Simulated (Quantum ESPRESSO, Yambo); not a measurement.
# A GW chain in Yambo: ZrS2 (P-3m1), part 2 of 3

How does a plane-wave GW calculation on ZrS2 (P-3m1) run from the first input to the gap?

Quantum ESPRESSO 7.5 and Yambo 5.3.0; PBE and many-body steps on it, plane waves. Known limits of the many-body steps: not at the basis limit; no spin-orbit coupling.

So far. Step 2 (Ground state): The gap is indirect, with the least direct gap 0.56 eV higher. Step 3 (Bands along the symmetry lines): The gap is 1.023 eV, −0.046 eV from the run before at this level.

## 4. Empty states on the mesh, 6×6×4 mesh, 87 bands

Level of this step: DFT, PBE, plane waves, norm-conserving pseudopotentials (Quantum ESPRESSO).

The sums over transitions need many empty states on a uniform mesh; this step solves for them.

Contents of pw.in:

```
&control
  calculation = 'nscf'
  prefix = 'x'
  outdir = 'o'
  pseudo_dir = 'pseudo'
/
&system
  ibrav = 0
  nat = 3
  ntyp = 2
  ecutwfc = 58.0
  nbnd = 87
  force_symmorphic = .true.
/
&electrons
  conv_thr = 1e-9
  electron_maxstep = 80
  diago_full_acc = .true.
  diago_thr_init = 5e-6
/
ATOMIC_SPECIES
  Zr 91.224 Zr.upf
  S 32.06 S.upf
CELL_PARAMETERS angstrom
  3.6913825498 0.0000000000 0.0000000000
  -1.8456912749 3.1968310632 0.0000000000
  0.0000000000 0.0000000000 6.0410770100
ATOMIC_POSITIONS crystal
  Zr 0.0000000000 0.0000000000 0.0000000000
  S 0.6666666667 0.3333333333 0.7620900300
  S 0.3333333333 0.6666666667 0.2379099700
K_POINTS automatic
  6 6 4 0 0 0
```

On the command line:

```
> OMP_NUM_THREADS=1 mpirun -n 4 pw.x -nk 4 -in pw.in > pw.out
```

The log of the run:

```text
[banner, memory and clock lines left out]
Program PWSCF v.7.5 starts

     Atomic positions and unit cell read from directory:
     o/x.save/

     Message from routine setup:
     using ibrav=0 with symmetry is DISCOURAGED, use correct ibrav instead

     G-vector sticks info

     bravais-lattice index     =            0
     lattice parameter (alat)  =       6.9757  a.u.
     unit-cell volume          =     481.0827 (a.u.)^3
     number of atoms/cell      =            3
     number of atomic types    =            2
     number of electrons       =        24.00
     number of Kohn-Sham states=           87
     kinetic-energy cutoff     =      58.0000  Ry
     charge density cutoff     =     232.0000  Ry
     Exchange-correlation= PBE
                           (   1   4   3   4   0   0   0)

     celldm(1)=   6.975702  celldm(2)=   0.000000  celldm(3)=   0.000000
     celldm(4)=   0.000000  celldm(5)=   0.000000  celldm(6)=   0.000000

     crystal axes: (cart. coord. in units of alat)
               a(1) = (   1.000000   0.000000   0.000000 )
               a(2) = (  -0.500000   0.866025   0.000000 )
               a(3) = (   0.000000   0.000000   1.636535 )

     reciprocal axes: (cart. coord. in units 2 pi/alat)
               b(1) = (  1.000000  0.577350 -0.000000 )
               b(2) = (  0.000000  1.154701  0.000000 )
               b(3) = (  0.000000 -0.000000  0.611047 )
     Pseudo is Norm-conserving + core correction, Zval = 12.0
     Generated using ONCVPSP code by D. R. Hamann
     Using radial grid of 1622 points,  6 beta functions with:
     Pseudo is Norm-conserving + core correction, Zval =  6.0
     Generated using ONCVPSP code by D. R. Hamann
     Using radial grid of 1146 points,  6 beta functions with:
     Zr               12.00    91.22400     Zr( 1.00)
     S                 6.00    32.06000     S ( 1.00)

     12 Sym. Ops., with inversion, found

   Cartesian axes

     site n.     atom                  positions (alat units)
         1        Zr     tau(   1) = (   0.0000000   0.0000000   0.0000000  )
         2        S      tau(   2) = (   0.5000000   0.2886751   1.2471871  )
         3        S      tau(   3) = (  -0.0000000   0.5773503   0.3893480  )

     number of k points=    24
                       cart. coord. in units 2pi/alat
        k(    1) = (   0.0000000   0.0000000   0.0000000), wk =   0.0138889
        k(    2) = (   0.0000000   0.0000000   0.1527618), wk =   0.0277778
        k(    3) = (   0.0000000   0.0000000  -0.3055235), wk =   0.0138889
[...]
[... 12 further rows ...]
        k(   23) = (   0.0000000   0.3849002  -0.1527618), wk =   0.0833333
        k(   24) = (  -0.1666667   0.4811252  -0.1527618), wk =   0.1666667

     Dense  grid:    28651 G-vectors     FFT dimensions: (  36,  36,  60)

     The potential is recalculated from file :
     o/x.save/charge-density

     Starting wfcs are   18 randomized atomic wfcs +   69 random wfcs

     Band Structure Calculation

     End of band structure calculation

          k = 0.0000 0.0000 0.0000 (  3633 PWs)   bands (ev):

   -42.5191 -20.5768 -20.4289 -20.4289  -6.0855  -4.6907   2.2840   3.7141
     3.7141   6.3994   6.3994   6.4410   8.0688   8.0688   8.9109  11.4832
    11.4832  12.2539  12.3868  16.0600  16.0600  18.1980  19.2699  20.3832
[...]
55.4806  55.4806  56.9334  56.9334  56.9502  57.0894  58.1734

          k = 0.0000 0.0000 0.1528 (  3598 PWs)   bands (ev):

[...]
55.0816  55.1535  55.8376  55.8376  57.2257  57.2257  57.2900

          k = 0.0000 0.0000-0.3055 (  3616 PWs)   bands (ev):

[...]
47.7009  48.0499  48.6185  48.6248  50.9521  50.9521  51.0266  51.0266
    52.2101  52.2101  52.7118  52.8142  52.8142  53.5921  53.8498  55.7779
    55.8042  56.0737  56.0737  56.4070  56.4070  57.0457  58.0003

          k = 0.0000 0.1925 0.0000 (  3585 PWs)   bands (ev):

     [... further k-points ...]

     highest occupied, lowest unoccupied level (ev):     6.4410    7.5104

     XML data file, pseudopotentials, collected wavefunctions
```

The job ended after 18 s (4 MPI ranks of Arm Neoverse V1, shared host; peak memory 0.31 GiB; 70 s of CPU time).

Numbers from this step:

| Item | Value |
| --- | --- |
| gap | 1.069 eV |
| k of the valence top | 0, 0, 0 |
| k of the conduction bottom | 0, -0.5, -0.5 |
| least direct gap | 1.628 eV |
| k points computed | 24 |
| lowest point of the top converged band, above the valence top | 50.8490 eV |

On this mesh the gap is 1.069 eV.

## 5. Conversion and set-up

This step: Yambo 5.3.0; conversion and set-up on PBE, plane waves, norm-conserving pseudopotentials.

The states are converted to the many-body program's format and the q mesh is built.

On the command line:

```
> (cd o/x.save; p2y > p2y.log; mv SAVE ../..); yambo > setup.log
```

The log of the run:

```text
 Yambo, version 5.3.0

 [02] CORE Variables Setup
 =========================

  [02.01] Unit cells
  ==================

  Cell kind             :  HCP
  Atoms in the cell     :  Zr  S
  number of Zr atoms    :  1
  number of S  atoms    :  2

  List of atomic masses
  Mass of Zr    :  91.22400
  Mass of S     :  32.06000

  List of atomic coordinates    : [cc]
  Zr1       :  0.000000  0.000000  0.000000  order 1
  S1       :  3.487851  2.013712  8.700005  order 2
  S2       : -0.34879E-09   4.0274       2.7160      order 3

  Alat factors          :   6.97570   6.04114  11.41598 [a.u.]
  Direct lattice volume :  481.0827 [a.u.]
  Direct lattice vectors:  A[ 1 ]  A[ 2 ]  A[ 3 ]
   A[ 1 ]:  1.000000  0.000000  0.000000  [iru]
   6.975702  0.000000  0.000000  [cc]
   A[ 2 ]: -0.500000  1.000000  0.000000  [iru]
  -3.487851  6.041135  0.000000  [cc]
   A[ 3 ]:  0.000000  0.000000  1.000000  [iru]
    0.00000   0.00000  11.41598  [cc]

  Recip. lattice volume :  0.515608 [a.u.]
  Recip. lattice vectors:  B[ 1 ]  B[ 2 ]  B[ 3 ]
   B[ 1 ]:  1.000000  0.500000  0.000000  [iku]
   0.900724  0.520033 -0.000000  [cc]
   B[ 2 ]:  0.000000  1.000000  0.000000  [iku]
   0.000000  1.040067  0.000000  [cc]
   B[ 3 ]:  0.000000  0.000000  1.000000  [iku]
   0.000000 -0.000000  0.550385  [cc]

  [02.02] Symmetries
  ==================

  Inversion symmetry    : yes
  Spatial inversion     : yes
  Inversion index       :   7
  K-space Time-reversal : no
  Magnetic symmetries   : no
  Group table correct   : yes
  Symmetries units      :  [cc]

   [S  1]:   1.0000       0.0000       0.0000     -0.49335E-17   1.0000       0.0000       0.0000       0.0000       1.0000
   [S  2]:   1.0000       0.0000       0.0000     -0.49335E-17  -1.0000       0.0000       0.0000       0.0000      -1.0000
   [S  3]: -0.500000  0.866025  0.000000 -0.866025 -0.500000  0.000000  0.000000  0.000000  1.000000
[...]
[S 11]:  0.500000  0.866025  0.000000  0.866025 -0.500000  0.000000  0.000000  0.000000  1.000000
   [S 12]:  0.500000 -0.866025  0.000000 -0.866025 -0.500000  0.000000  0.000000  0.000000  1.000000

  [02.03] Reciprocal space
  ========================

  nG shells         :  1393
  nG charge         :  28651
  nG WFs            :   4537
  nC WFs            :   3633
  G-vecs. in first 80 shells:  [ Number ]
     1    3    9   11   23   35   37   43   55
    67   73   85   97   99  111  123  135  147
   159  161  185  197  209  233  245  251  263
[...]
941   953   965   989   991  1003  1015  1039
  ...
  Shell energy in first 80 shells:  [ mHa ]
[...]
9238.71      9259.76      9454.70      9585.11      9693.56      10017.1      10234.4      10276.5      10277.0
    10320.5      10428.0      10817.9      10882.4      11077.3      11207.7      11316.2      11358.3      11509.7
[...]
K [14]         [rlu]:  0.166667  0.166667  0.250000
         WF components:   3605
  [... 9 further k-points ...]
  K [24]         [rlu]: -0.166667  0.500000 -0.250000
         WF components:   3584

  [02.05] Energies & Occupations
  ==============================

  [X] === General ===
  [X] Electronic Temperature                        :  0.000000  0.000000 [eV K]
  [X] Bosonic    Temperature                        :  0.000000  0.000000 [eV K]
  [X] Finite Temperature mode                       : no
  [X] El. density                                   :  0.33666E+24 [cm-3]
  [X] Fermi Level                                   :  6.440968 [eV]

  [X] === Gaps and Widths ===
  [X] Conduction Band Min                           :  1.069428 [eV]
  [X] Valence Band Max                              :  0.000000 [eV]
  [X] Filled Bands                                  :  12
  [X] Empty Bands                                   :   13   87
  [X] Direct Gap                                    :  1.627830 [eV]
  [X] Direct Gap localized at k                     :  1
  [X] Indirect Gap                                  :  1.069428 [eV]
  [X] Indirect Gap between kpts                     :   1  12
  [X] Last valence band width                       :  1.702108 [eV]
  [X] 1st conduction band width                     :  1.263477 [eV]

  E @ K [ 1]:  [eV]
  -48.96003 -27.01775 -26.86983 -26.86983 -12.52645 -11.13167  -4.15692  -2.72686
[...]
occ @ K [ 1]
[...]
E @ K [ 2]:  [eV]
[...]
occ @ K [ 2]
[...]
E @ K [ 3]:  [eV]
[...]
occ @ K [ 3]
[...]
E @ K [ 8]:  [eV]
[...]
occ @ K [ 8]
[...]
E @ K [ 9]:  [eV]
[...]
occ @ K [ 9]
[...]
E @ K [10]:  [eV]
[...]
occ @ K [10]
[...]
E @ K [11]:  [eV]
[...]
occ @ K [11]
[...]
E @ K [12]:  [eV]
[...]
occ @ K [12]
[...]
E @ K [13]:  [eV]
[...]
occ @ K [13]
[...]
E @ K [14]:  [eV]
[...]
occ @ K [14]
[...]
[... 9 further k-points ...]
  E @ K [24]:  [eV]
[...]
occ @ K [24]
[...]
2.000000  2.000000  2.000000  2.000000  0.000000  0.000000  0.000000  0.000000
   0.000000  0.000000  0.000000  0.000000  0.000000  0.000000  0.000000  0.000000

 [03] Transferred momenta grid and indexing
 ==========================================

 IBZ Q-points                                      :  24
 BZ  Q-points                                      :  144

 K/Q-points units:
 rlu = crystal or reduced units; cc = cartesian coordinates; iku = interal k-units

 Q [ 1]         [rlu]:  0.000000  0.000000  0.000000
 Q [ 2]         [rlu]:  0.000000  0.000000  0.250000
 Q [ 3]         [rlu]:  0.000000  0.000000 -0.500000
[...]
Q [ 8]         [rlu]: -0.18989E-17  0.33333      0.25000
 Q [ 9]         [rlu]: -0.18989E-17  0.33333     -0.50000
 Q [10]         [rlu]:  0.28483E-17 -0.50000       0.0000
     [... 12 further rows ...]
 Q [23]         [rlu]: -0.18989E-17  0.33333     -0.25000
 Q [24]         [rlu]: -0.166667  0.500000 -0.250000

  [03.01] X indexes
  =================

   [03.01.01] Sigma indexes
   ========================

 [06] Game Over & Game summary
```

[end of part 2 of 3]

[Paths, hosts, dates, memory and timing lines, banners, echoed tables and standing remarks are left out of the program output.]

[Logs are printed without paths, hosts, clocks, repeated set-up lines and the standing remarks that a program may print on its own settings, such as how far it seeks lower states.]

[Runs of the session that timed out or met a known fault of the program may be left out.]

[Hosts, paths, dates, database ids (printed as entryN), source tags and the programs' standing remarks are cut or masked in the printed files.]
